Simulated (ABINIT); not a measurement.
Two runs on MgO (Periclase).

The database entry behind the starting cell differs from later determinations by our own check (about 0.1 % long), so it need not match the best structure at ambient conditions.

It takes space group Fm-3m (No. 225, cubic). The conventional cell has a = 4.217 Å, b = 4.217 Å, c = 4.217 Å, α = 90.00°, β = 90.00°, γ = 90.00°. Nearest to Mg lie 6 O at 2.11 Å. Nearest to O lie 6 Mg at 2.11 Å. Farther neighbours and most contacts between anions are not listed.

```xyz
2
Lattice="0.0000 2.1085 2.1085 2.1085 0.0000 2.1085 2.1085 2.1085 0.0000" Properties=species:S:1:pos:R:3 pbc="T T T"
Mg    0.0000    0.0000    0.0000
O     2.1085    2.1085    2.1085
```

The cell and positions come from the Crystallography Open Database and are kept as given unless a step says otherwise.

The first (ABINIT, G0W0 on PBE, norm-conserving files, 6×6×6 mesh, 94 bands, screening to 217.7 eV, Godby-Needs plasmon pole) moved the gap on the mesh from 4.73 eV to 6.99 eV.

What gap does the second give (ABINIT, QSGW on PBE, norm-conserving files, 6×6×6 mesh, 94 bands, screening to 217.7 eV, Godby-Needs plasmon pole, carried to self-consistency)?

8.37 eV, that is +1.38 eV from the first. Updating levels and orbitals weakens the screening, and without vertex terms the gap overshoots.

In the updated screening the q = 0 part is built from Kohn-Sham bands under a rigid shift, the other q from the quasiparticle levels.

Wall times in the study that this comes from, which may hold more runs than are used here (ABINIT, PBE, MgO, 2 atoms, cutoff 38 Ha), all on 4 MPI ranks of Arm Neoverse V1, shared host:

| run | k-mesh | bands | screening cutoff | frequencies | runs | wall time |
| --- | --- | --- | --- | --- | --- | --- |
| SCF | 8×8×8 | – | – | – | 1 | 5.1 s |
| states at fixed density | 6×6×6 | 102 | – | – | 1 | 13 s |
| screening | 6×6×6 | 94 | 8 Ha | plasmon pole | 1 | 71 s |
| G0W0 self-energy | 6×6×6 | 94 | 8 Ha | plasmon pole | 1 | 5 s |
| QSGW self-energy, one cycle | 6×6×6 | 94 | 8 Ha | plasmon pole | 6 | 9.3 to 9.6 min each |
| screening, one cycle | 6×6×6 | 94 | 8 Ha | plasmon pole | 10 | 3.9 to 71 s each |

Each time is that of one step. Some steps read the files of earlier runs, which need not all be listed here.

[Paths, hosts, dates, memory and timing lines, banners, echoed tables and standing remarks are left out of the program output.]

[Logs are printed without paths, hosts, clocks, repeated set-up lines and the standing remarks that a program may print on its own settings, such as how far it seeks lower states.]

[Runs of the session that timed out or met a known fault of the program may be left out.]

[Hosts, paths, dates, database ids (printed as entryN), source tags and the programs' standing remarks are cut or masked in the printed files.]

[G0W0 gaps are taken among the corrected bands and points alone; a level outside them can change the order at an edge.]

[Where the unnamed code stands beside ABINIT at settings called matched, ABINIT's density can come from a denser mesh and the files from another edition; pairs whose starting gaps differed by over 0.03 eV were left out, so agreement reads better than it is.]
